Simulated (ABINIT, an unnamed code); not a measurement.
# AlN (P6_3mc): elastic constants by linear response, part 3 of 3

Aim: elastic and dielectric response of AlN (P6_3mc).

ABINIT 10.8.3; DFT LDA, scalar-relativistic, plane waves, PseudoDojo norm-conserving pseudopotentials.

So far. Step 6 (Linear response at Γ): The acoustic modes at Γ come out as far as 0.3 cm⁻¹ from zero, where they should vanish, a small numerical error; the Born charges miss their sum rule by 0.0012 e, which is good. Step 7 (Modes with the sum rule): The rule moves no optical mode by more than 0.1 cm⁻¹.

The database entry behind the starting cell differs from later determinations by our own check (inner coordinate u about 0.002 short), so it need not match the best structure at ambient conditions.

## Step 8: Finite strains in the unnamed code

Finite strains of the cell give the same constants by another road.

This step: DFT LDA, scalar-relativistic, plane waves, PseudoDojo norm-conserving pseudopotentials (unnamed code).

File input.yaml:

```yaml
crystal:
  lattice:
    - [3.110720837, 0.0, 0.0]
    - [-1.5553604182, 2.693963269, 0.0]
    - [0.0, 0.0, 4.9883016391]
  atoms:
    - { symbol: Al, position: [0.3333333333, 0.6666666667, -0.000720213] }
    - { symbol: Al, position: [0.6666666667, 0.3333333333, 0.499279787] }
    - { symbol: "N", position: [0.3333333333, 0.6666666667, 0.380720213] }
    - { symbol: "N", position: [0.6666666667, 0.3333333333, 0.880720213] }
kpoints:
  mp_grid: { grid: [9, 9, 4] }
hamiltonian:
  xc: lda
  pseudopotentials: { kind: nc, accuracy: standard }
scf:
  occupations: { method: fixed }
output:
  forces: true
  stress: true
  eigenvalues: true
basis:
  ecutwfc: 1387.781
elastic:
  mode: relaxed_ion
```

Started as:

```console
$ dft run input.yaml --threads 8 --pin off --max-ram 16384MiB --backend cpu --events-out ev --progress --plain --runs-dir out
```

Log:

```text
Engine: dft, aarch64-unknown-linux-gnu
Pseudopotentials: kind: nc
Pseudopotential: Al, nc, valence charge 3, recommended cutoff 598.650497 eV (normal), Al.nc.paw (PseudoDojo's, or run here from an input of PseudoDojo's; its table is named by hamiltonian.pseudopotentials.accuracy)
Pseudopotential: N, nc, valence charge 5, recommended cutoff 1142.878222 eV (normal), N.nc.paw (PseudoDojo's, or run here from an input of PseudoDojo's; its table is named by hamiltonian.pseudopotentials.accuracy)
Functional definition: SPW92
  exchange = slater_x
  correlation = pw_c
Crystal: 4 atoms, lattice volume = 41.803 Å³
Basis set: ecut = 1387.781 eV, 4915 PW (Γ)
Bands: 12, of which v1, the nominal top of the filled ones, is band 8 counted from 1 (7 counted from 0)
Symmetry: 12 space group operations
Space group: P63mc (ITA 186), of the structure as read, at distance tolerance 3.5e-5 Å
k-points: 36 of 324 (time reversal used)
Non-local potential: Al, projectors of the file, l = 0: 2, l = 1: 2, l = 2: 2
Non-local potential: N, projectors of the file, l = 0: 2, l = 1: 2
Initial density: superposition of atomic densities (chi_scale 0.1, normalization cell, long waves kept (reshape's long-wave potential 0.00 eV rms))
Initial wavefunctions: pseudopotential atomic-orbital guess
Functional: x = slater, c = lda
SCF iter   1: F=—  HF=-702.055590 eV  |F-HF|=—  |Δ(HF+E_count)|=         —  Δρ=1.44e-1  dr2=1.02e1  ethr=3.10e-3  ⟨swp⟩=5.1  Hψ=2477  notcnv=0  defer=71
preconditioner: auto → none  [insulator: Δε(μ)=5.656 eV  Ē_g=14.246 eV  n_scr=2 (ndim 8)  ℏωp=23.0 eV  f_vac=0.000  ε∞_Penn≈3.6]
SCF iter   2: F=—  HF=-699.410711 eV  |F-HF|=—  |Δ(HF+E_count)|=    2.64e0  Δρ=7.63e-2  dr2=1.47e0  ethr=3.10e-3  ⟨swp⟩=4.8  Hψ=1537  notcnv=0  defer=70
SCF iter   3: F=—  HF=-698.992800 eV  |F-HF|=—  |Δ(HF+E_count)|=   4.18e-1  Δρ=2.12e-2  dr2=9.60e-2  ethr=3.10e-3  ⟨swp⟩=2.3  Hψ=1032  notcnv=0  defer=70
SCF iter   4: F=—  HF=-698.969644 eV  |F-HF|=—  |Δ(HF+E_count)|=   2.32e-2  Δρ=1.28e-3  dr2=2.17e-4  ethr=6.00e-4  ⟨swp⟩=2.0  Hψ=517  notcnv=0  defer=72
SCF iter   5: F=—  HF=-698.969531 eV  |F-HF|=—  |Δ(HF+E_count)|=   1.12e-4  Δρ=1.63e-4  dr2=5.23e-6  ethr=1.36e-6  ⟨swp⟩=2.0  Hψ=726  notcnv=0  defer=72
SCF iter   6: F=—  HF=-698.969530 eV  |F-HF|=—  |Δ(HF+E_count)|=   1.35e-6  Δρ=1.53e-5  dr2=4.28e-8  ethr=3.27e-8  ⟨swp⟩=2.3  Hψ=645  notcnv=0  defer=36
SCF iter   7: F=—  HF=-698.969557 eV  |F-HF|=—  |Δ(HF+E_count)|=   2.71e-5  Δρ=1.79e-6  dr2=8.83e-10  ethr=2.67e-10  ⟨swp⟩=2.3  Hψ=718  notcnv=0  defer=2
SCF iter   8: F=—  HF=-698.969557 eV  |F-HF|=—  |Δ(HF+E_count)|=  3.29e-10  Δρ=2.61e-7  dr2=9.79e-12  ethr=5.52e-12  ⟨swp⟩=2.1  Hψ=702  notcnv=0  defer=2
SCF iter   9: F=—  HF=-698.969557 eV  |F-HF|=—  |Δ(HF+E_count)|=  1.71e-12  Δρ=4.13e-8  dr2=2.17e-13  ethr=6.12e-14 (applied; sched 1.00e-12)  ⟨swp⟩=2.6  Hψ=708  notcnv=0  defer=2
SCF iter  10: F=-698.969557 eV  HF=-698.969557 eV  |F-HF|=1.14e-13  |Δ(HF+E_count)|=  1.14e-13  Δρ=1.40e-9  dr2=3.48e-16  ethr=1.00e-12  ⟨swp⟩=6.9  Hψ=2569  notcnv=0
SCF 1 converged in 10 iterations: F = -698.969557 eV  dr2 = 3.48e-16
Crystal: 4 atoms, lattice volume = 41.636 Å³
Basis set: ecut = 1387.781 eV, 4903 PW (Γ)
Symmetry: 4 space group operations
k-points: 75 of 324 (time reversal used)
Initial density: handed on by an earlier stage of this run
Initial wavefunctions: pseudopotential atomic-orbital guess (no wavefunctions were taken with the density)
iter 1 solved again at ethr=2.42e-5 eV; its pass at ethr=3.10e-3 eV (dr2=3.87e-3 eV) is discarded
SCF iter   1: F=—  HF=-698.976203 eV  |F-HF|=—  |Δ(HF+E_count)|=         —  Δρ=3.63e-3  dr2=3.97e-3  ethr=2.42e-5  ⟨swp⟩=1.5  Hψ=6939  notcnv=0  defer=150
preconditioner: auto → none  [insulator: Δε(μ)=4.253 eV  Ē_g=12.996 eV  n_scr=2 (ndim 8)  ℏωp=23.0 eV  f_vac=0.000  ε∞_Penn≈4.1]
SCF iter   2: F=—  HF=-698.974908 eV  |F-HF|=—  |Δ(HF+E_count)|=   1.29e-3  Δρ=1.23e-3  dr2=5.50e-4  ethr=2.42e-5  ⟨swp⟩=2.1  Hψ=1563  notcnv=0  defer=150
SCF iter   3: F=—  HF=-698.974734 eV  |F-HF|=—  |Δ(HF+E_count)|=   1.74e-4  Δρ=5.19e-4  dr2=6.14e-5  ethr=3.44e-6  ⟨swp⟩=2.0  Hψ=1466  notcnv=0  defer=141
SCF iter   4: F=—  HF=-698.974707 eV  |F-HF|=—  |Δ(HF+E_count)|=   2.64e-5  Δρ=1.40e-4  dr2=4.40e-6  ethr=3.83e-7  ⟨swp⟩=2.3  Hψ=1500  notcnv=0  defer=1
SCF iter   5: F=—  HF=-698.974707 eV  |F-HF|=—  |Δ(HF+E_count)|=   3.62e-7  Δρ=2.11e-5  dr2=8.37e-8  ethr=2.75e-8  ⟨swp⟩=2.0  Hψ=1500  notcnv=0  defer=1
SCF iter   6: F=—  HF=-698.974734 eV  |F-HF|=—  |Δ(HF+E_count)|=   2.74e-5  Δρ=1.83e-6  dr2=4.99e-10  ethr=5.23e-10  ⟨swp⟩=2.0  Hψ=1500  notcnv=0  defer=1
SCF iter   7: F=—  HF=-698.974734 eV  |F-HF|=—  |Δ(HF+E_count)|=  1.82e-10  Δρ=1.31e-7  dr2=1.69e-12  ethr=3.12e-12  ⟨swp⟩=2.1  Hψ=1505  notcnv=0  defer=1
SCF iter   8: F=-698.974734 eV  HF=-698.974734 eV  |F-HF|=1.14e-13  |Δ(HF+E_count)|=  6.82e-13  Δρ=1.05e-8  dr2=3.24e-14  ethr=1.00e-12  ⟨swp⟩=5.0  Hψ=3600  notcnv=0
SCF 2 converged in 8 iterations: F = -698.974734 eV  dr2 = 3.24e-14
relax step   1: F+E_penalty+E_count = -698.97473439 eV  Δ(F+E_penalty+E_count) = +0.000e0 eV  max|allowed force component| = 3.942e-2 eV/Å  Δτ_max = 0.0000 Å  (8 SCF iters, accepted)
Initial wavefunctions: those handed on with the density
iter 1 solved again at ethr=8.24e-8 eV; its pass at ethr=3.10e-3 eV (dr2=1.32e-5 eV) is discarded
SCF iter   1: F=—  HF=-698.974777 eV  |F-HF|=—  |Δ(HF+E_count)|=         —  Δρ=1.63e-4  dr2=1.23e-5  ethr=8.24e-8  ⟨swp⟩=2.2  Hψ=5083  notcnv=0  defer=123
preconditioner: auto → none  [insulator: Δε(μ)=4.281 eV  Ē_g=13.012 eV  n_scr=2 (ndim 8)  ℏωp=23.0 eV  f_vac=0.000  ε∞_Penn≈4.1]
SCF iter   2: F=—  HF=-698.974772 eV  |F-HF|=—  |Δ(HF+E_count)|=   5.06e-6  Δρ=5.06e-5  dr2=7.90e-7  ethr=7.69e-8  ⟨swp⟩=2.2  Hψ=1439  notcnv=0
SCF iter   3: F=—  HF=-698.974800 eV  |F-HF|=—  |Δ(HF+E_count)|=   2.81e-5  Δρ=1.29e-5  dr2=2.31e-8  ethr=4.94e-9  ⟨swp⟩=2.5  Hψ=1416  notcnv=0
SCF iter   4: F=—  HF=-698.974800 eV  |F-HF|=—  |Δ(HF+E_count)|=   1.43e-9  Δρ=1.12e-6  dr2=1.70e-10  ethr=1.45e-10  ⟨swp⟩=1.5  Hψ=1070  notcnv=0
SCF iter   5: F=—  HF=-698.974800 eV  |F-HF|=—  |Δ(HF+E_count)|=  3.34e-11  Δρ=3.47e-7  dr2=4.32e-11  ethr=1.06e-12  ⟨swp⟩=2.1  Hψ=1465  notcnv=0
SCF iter   6: F=—  HF=-698.974800 eV  |F-HF|=—  |Δ(HF+E_count)|=  1.22e-11  Δρ=6.14e-8  dr2=4.60e-13  ethr=2.70e-13 (applied; sched 1.00e-12)  ⟨swp⟩=2.1  Hψ=1396  notcnv=0
SCF iter   7: F=-698.974800 eV  HF=-698.974800 eV  |F-HF|=3.41e-13  |Δ(HF+E_count)|=  1.14e-13  Δρ=7.50e-9  dr2=8.20e-15  ethr=1.00e-12  ⟨swp⟩=4.9  Hψ=3192  notcnv=0
SCF 3 converged in 7 iterations: F = -698.974800 eV  dr2 = 8.20e-15
[...]
relax step   2: F+E_penalty+E_count = -698.96949829 eV  Δ(F+E_penalty+E_count) = -6.359e-6 eV  max|allowed force component| = 6.186e-5 eV/Å  Δτ_max = 0.0003 Å  (7 SCF iters, accepted)
relax step   3: F+E_penalty+E_count = -698.96949829 eV  Δ(F+E_penalty+E_count) = +2.933e-11 eV  max|allowed force component| = 7.776e-5 eV/Å  Δτ_max = 0.0000 Å  (6 SCF iters, rejected (line search))
relax step   4: F+E_penalty+E_count = -698.96949829 eV  Δ(F+E_penalty+E_count) = -3.720e-10 eV  max|allowed force component| = 1.130e-5 eV/Å  Δτ_max = 0.0000 Å  (5 SCF iters, accepted)
relax step   1: F+E_penalty+E_count = -698.96929603 eV  Δ(F+E_penalty+E_count) = +0.000e0 eV  max|allowed force component| = 1.949e-2 eV/Å  Δτ_max = 0.0000 Å  (9 SCF iters, accepted)
relax step   2: F+E_penalty+E_count = -698.96932147 eV  Δ(F+E_penalty+E_count) = -2.544e-5 eV  max|allowed force component| = 8.233e-5 eV/Å  Δτ_max = 0.0007 Å  (8 SCF iters, accepted)
SCF iter   1: F=—  HF=-698.969321 eV  |F-HF|=—  |Δ(HF+E_count)|=         —  Δρ=6.77e-7  dr2=1.85e-10  ethr=1.37e-11  ⟨swp⟩=5.0  Hψ=6626  notcnv=0
SCF iter   2: F=—  HF=-698.969321 eV  |F-HF|=—  |Δ(HF+E_count)|=  7.82e-11  Δρ=2.09e-7  dr2=1.53e-11  ethr=1.15e-12  ⟨swp⟩=2.0  Hψ=2465  notcnv=0
SCF iter   3: F=—  HF=-698.969321 eV  |F-HF|=—  |Δ(HF+E_count)|=  3.98e-12  Δρ=1.06e-7  dr2=5.08e-12  ethr=9.54e-14 (applied; sched 1.00e-12)  ⟨swp⟩=2.2  Hψ=1754  notcnv=0
SCF iter   4: F=—  HF=-698.969321 eV  |F-HF|=—  |Δ(HF+E_count)|=  9.09e-13  Δρ=3.73e-8  dr2=2.96e-13  ethr=3.18e-14 (applied; sched 1.00e-12)  ⟨swp⟩=2.2  Hψ=1881  notcnv=0
SCF iter   5: F=-698.969321 eV  HF=-698.969321 eV  |F-HF|=3.41e-13  |Δ(HF+E_count)|=  3.41e-13  Δρ=1.42e-8  dr2=5.21e-14  ethr=1.00e-12  ⟨swp⟩=5.0  Hψ=4165  notcnv=0
SCF 53 converged in 5 iterations: F = -698.969321 eV  dr2 = 5.21e-14
relax step   3: F+E_penalty+E_count = -698.96932147 eV  Δ(F+E_penalty+E_count) = -4.618e-10 eV  max|allowed force component| = 6.073e-6 eV/Å  Δτ_max = 0.0000 Å  (5 SCF iters, accepted)
iter 1 solved again at ethr=1.00e-12 eV; its pass at ethr=3.10e-3 eV (dr2=3.73e-12 eV) is discarded
SCF iter   1: F=—  HF=-698.969321 eV  |F-HF|=—  |Δ(HF+E_count)|=         —  Δρ=1.42e-8  dr2=5.22e-14  ethr=1.00e-12  ⟨swp⟩=2.1  Hψ=6847  notcnv=0
SCF iter   2: F=-698.969321 eV  HF=-698.969321 eV  |F-HF|=2.27e-13  |Δ(HF+E_count)|=  4.55e-13  Δρ=7.56e-9  dr2=1.54e-14  ethr=1.00e-12  ⟨swp⟩=5.0  Hψ=4157  notcnv=0
SCF 54 converged in 2 iterations: F = -698.969321 eV  dr2 = 1.54e-14
SCF converged after 10 iterations
Free energy (F): -698.969557 eV
Harris-Foulkes:  -698.969557 eV  (|F-HF|=1.14e-13)
Internal energy: -698.969557 eV  (E = F + TS)
E sigma→0 (E₀):  -698.969557 eV
Fermi energy:    6.809009 eV
--- Per-component energies (eV) ---
  E_band       = 25.759263
  E_kinetic    = 446.136789
  E_local      = -436.215091  (includes V_loc(G=0)·N_el)
  E_nonlocal   = -38.957804
  E_hartree    = 152.833694
  E_xc         = -231.090302
  E_vxc        = -250.872019  (∫ρ·V_xc dr)
  E_ewald      = -591.676843
  E_smearing   = -0.000000  (= −TS)
  E_closure    = 0.000000  (closes the sum)
  Σ components = -698.969557   (vs F -698.969557, Δ=0.00e0)
--- Forces (eV/Å), atoms counted from 1 ---
  atom   1  Al    -0.00000000    -0.00000000     0.00004754
  atom   2  Al     0.00000000     0.00000000     0.00004754
  atom   3  N      0.00000000     0.00000000    -0.00004753
  atom   4  N     -0.00000000    -0.00000000    -0.00004753
  max |Σ_I F_I| component: 2.66e-8 eV/Å
--- Stress (GPa, compression-positive) ---
       -5.841846       0.000000       0.000000
        0.000000      -5.841846       0.000000
        0.000000       0.000000      -5.842144
  P = ⅓ Tr σ = -5.8419 GPa (-58.419 kbar)
--- Band table (eV; the first three rows and the last of 36) ---
  k-point 0: bands = [... 4 lower, 5.9550, 6.6072, 6.6072, 6.8090, 11.0486, 13.3820, 17.2692, 17.8073]
  k-point 1: bands = [... 4 lower, 6.0457, 6.0457, 6.5070, 6.5070, 11.9820, 13.5112, 16.9325, 17.7823]
  k-point 2: bands = [... 4 lower, 6.2716, 6.2716, 6.2716, 6.2716, 13.2395, 13.2395, 16.9557, 16.9557]
  k-point 35: bands = [... 4 lower, 2.9174, 2.9174, 6.0056, 6.0056, 14.1172, 14.1172, 14.5324, 14.5324]
--- Elastic constants: 3 strain directions × 4 members + reference (group order 12) ---
  dense FFT box of the reference and of every strained cell: 40×40×64
  strains applied: 11, 33, 23; error gains: componentwise 1.00 (the most a stress slope's error grows in a printed constant), spectral 1.41 (1 for all six strains in a standard setting)
  C = ∂σ_k/∂η_j (tension-positive GPa; Voigt order 11 22 33 23 13 12):
       374.437    117.596     87.605      0.000      0.000      0.000
       117.596    374.437     87.605     -0.000     -0.000      0.000
        87.601     87.601    355.288      0.000      0.000      0.000
        -0.000     -0.000      0.000    115.962      0.000     -0.000
         0.000     -0.000     -0.000      0.000    115.962      0.000
        -0.000     -0.000     -0.000      0.000      0.000    128.420
  reference stress σ⁰ (GPa):      5.842      5.842      5.842     -0.000     -0.000     -0.000
  C* (energy form; C + prestress term) asymmetry max|C*_kj − C*_jk| = 2.899e-3 GPa — a small one proves nothing (zero by symmetry where the batch's group is 432, −43m or m−3m); a large one is finite-difference/SCF noise where every solve meets its electron count
  moduli (Voigt/Reuss/Hill, GPa): K = 187.75/187.12/187.44   G = 126.16/125.36/125.76   E = 308.32   ν = 0.226
  mechanically stable: yes (min eigenvalue of sym C = 115.96 GPa)
  strain η (Voigt 11):  stress-route row diagonal C_11 = 374.44 GPa, energy-path curvature d²(F+E_count+ΔE)/dδ²/Ω₀ = 374.44 GPa
    cells at ±δ against ±2δ: C11 374.44 and 374.45 GPa, apart by 0.00 % of the column's largest entry
         δ    σ_11 (GPa)             F (eV)   n_scf  n_hpsi   n_pw
    -4.000e-3       4.3296        -698.9748674       2    9183   4930   relax 5 steps, max|allowed force component| 1.22e-5 eV/Å
    -2.000e-3       5.0895        -698.9724096       2    9321   4946   relax 3 steps, max|allowed force component| 3.03e-6 eV/Å
     2.000e-3       6.5872        -698.9663149       2    9326   4978   relax 3 steps, max|allowed force component| 1.63e-5 eV/Å
     4.000e-3       7.3253        -698.9626845       2    9243   4978   relax 5 steps, max|allowed force component| 1.85e-5 eV/Å
  strain η (Voigt 33):  stress-route row diagonal C_33 = 355.29 GPa, energy-path curvature d²(F+E_count+ΔE)/dδ²/Ω₀ = 355.28 GPa
    cells at ±δ against ±2δ: C33 355.27 and 355.20 GPa, apart by 0.02 % of the column's largest entry
         δ    σ_33 (GPa)             F (eV)   n_scf  n_hpsi   n_pw
    -4.000e-3       4.4208        -698.9749126       2    4471   4962   relax 4 steps, max|allowed force component| 1.38e-5 eV/Å
    -2.000e-3       5.1312        -698.9724206       2    4425   4962   relax 2 steps, max|allowed force component| 1.53e-6 eV/Å
     2.000e-3       6.5523        -698.9663242       2    4484   4962   relax 3 steps, max|allowed force component| 2.22e-6 eV/Å
     4.000e-3       7.2624        -698.9627199       2    4395   4962   relax 3 steps, max|allowed force component| 6.66e-6 eV/Å
  strain η (Voigt 23):  stress-route row diagonal C_44 = 115.96 GPa, energy-path curvature d²(F+E_count+ΔE)/dδ²/Ω₀ = 113.04 GPa
    cells at ±δ against ±2δ: C44 115.96 and 115.96 GPa, apart by 0.00 % of the column's largest entry
         δ    σ_23 (GPa)             F (eV)   n_scf  n_hpsi   n_pw
    -4.000e-3      -0.4638        -698.9693215       2   11731   4954   relax 4 steps, max|allowed force component| 1.16e-5 eV/Å
    -2.000e-3      -0.2319        -698.9694983       2   11763   4954   relax 2 steps, max|allowed force component| 2.69e-5 eV/Å
     2.000e-3       0.2319        -698.9694983       2   11680   4954   relax 4 steps, max|allowed force component| 1.13e-5 eV/Å
     4.000e-3       0.4638        -698.9693215       2   11841   4954   relax 3 steps, max|allowed force component| 6.07e-6 eV/Å
```

Wall time 2.4 min (8 threads of Arm Neoverse N1, shared host); peak memory 0.64 GiB.

This step gave:

```yaml
pressure: -5.842 GPa
```

The Voigt bulk modulus by finite strains is 187.8 GPa.

## Step 9: Side by side

The two runs side by side; ABINIT's constants with the pressure of -5.8 GPa added to the upper 3×3 block. Further quantities:

```
 quantity  ABINIT  unnamed
C11 (GPa)   374.4   374.4
C12 (GPa)   117.6   117.6
C13 (GPa)    87.6    87.6
C22 (GPa)   374.4   374.4
C23 (GPa)    87.6    87.6
C33 (GPa)   355.3   355.3
C44 (GPa)     116     116
C55 (GPa)     116     116
C66 (GPa)   128.4   128.4
```

## Step 10: Summary of results

```json
{
 "space group after relaxation": "P6_3mc",
 "volume per atom": "10.5 Å³",
 "highest optical zone-centre mode (no LO-TO term)": "712.8 cm⁻¹",
 "lowest optical zone-centre mode": "241.5 cm⁻¹",
 "highest mode moved by the LO-TO term": "891.5 cm⁻¹",
 "mean high-frequency dielectric constant": "4.47",
 "largest Born charge in size (third of the trace)": "2.57 e",
 "mean static dielectric constant": "8.67",
 "C11, C33, C44, C12 (relaxed ions)": "374.4, 355.3, 116.0, 117.6 GPa",
 "imaginary optical modes at the zone centre (no q mesh in this session)": "none"
}
```

**Reading.** AlN (P6_3mc) has a bulk modulus of 187.7 GPa (Voigt mean, relaxed ions). Its largest piezoelectric constant is 1.5 C/m² in size. At the LDA level the optical modes of AlN (P6_3mc) at the zone centre (no LO-TO term) run from 242 to 713 cm⁻¹. All results are for a cell held at 100 % of the database volume, where the pressure is -5.8 GPa. Along the directions run, the highest mode that the macroscopic field moves lies at 892 cm⁻¹. Lattice motion raises the mean dielectric constant from 4.474 to 8.669. Letting the ions relax under strain lowers the stiffness by up to 76 GPa. Strain response and finite strains agree within 0.0 % of the largest constant. The Born charge of Al is 2.566 e against a formal charge of +3, somewhat under it. These are harmonic frequencies at zero temperature: anharmonic shifts and linewidths and thermal expansion are left out. The elastic constants are slopes of stress against strain: the pressure of -5.8 GPa has been added to the upper 3×3 block of the tensor that anaddb prints.

[Host names and launcher messages were left out of these logs when they were recorded.]

[Logs are printed without paths, hosts, clocks, repeated set-up lines and the standing remarks that a program may print on its own settings, such as how far it seeks lower states.]

[Hosts, paths, dates, database ids (printed as entryN), source tags and the programs' standing remarks are cut or masked in the printed files.]
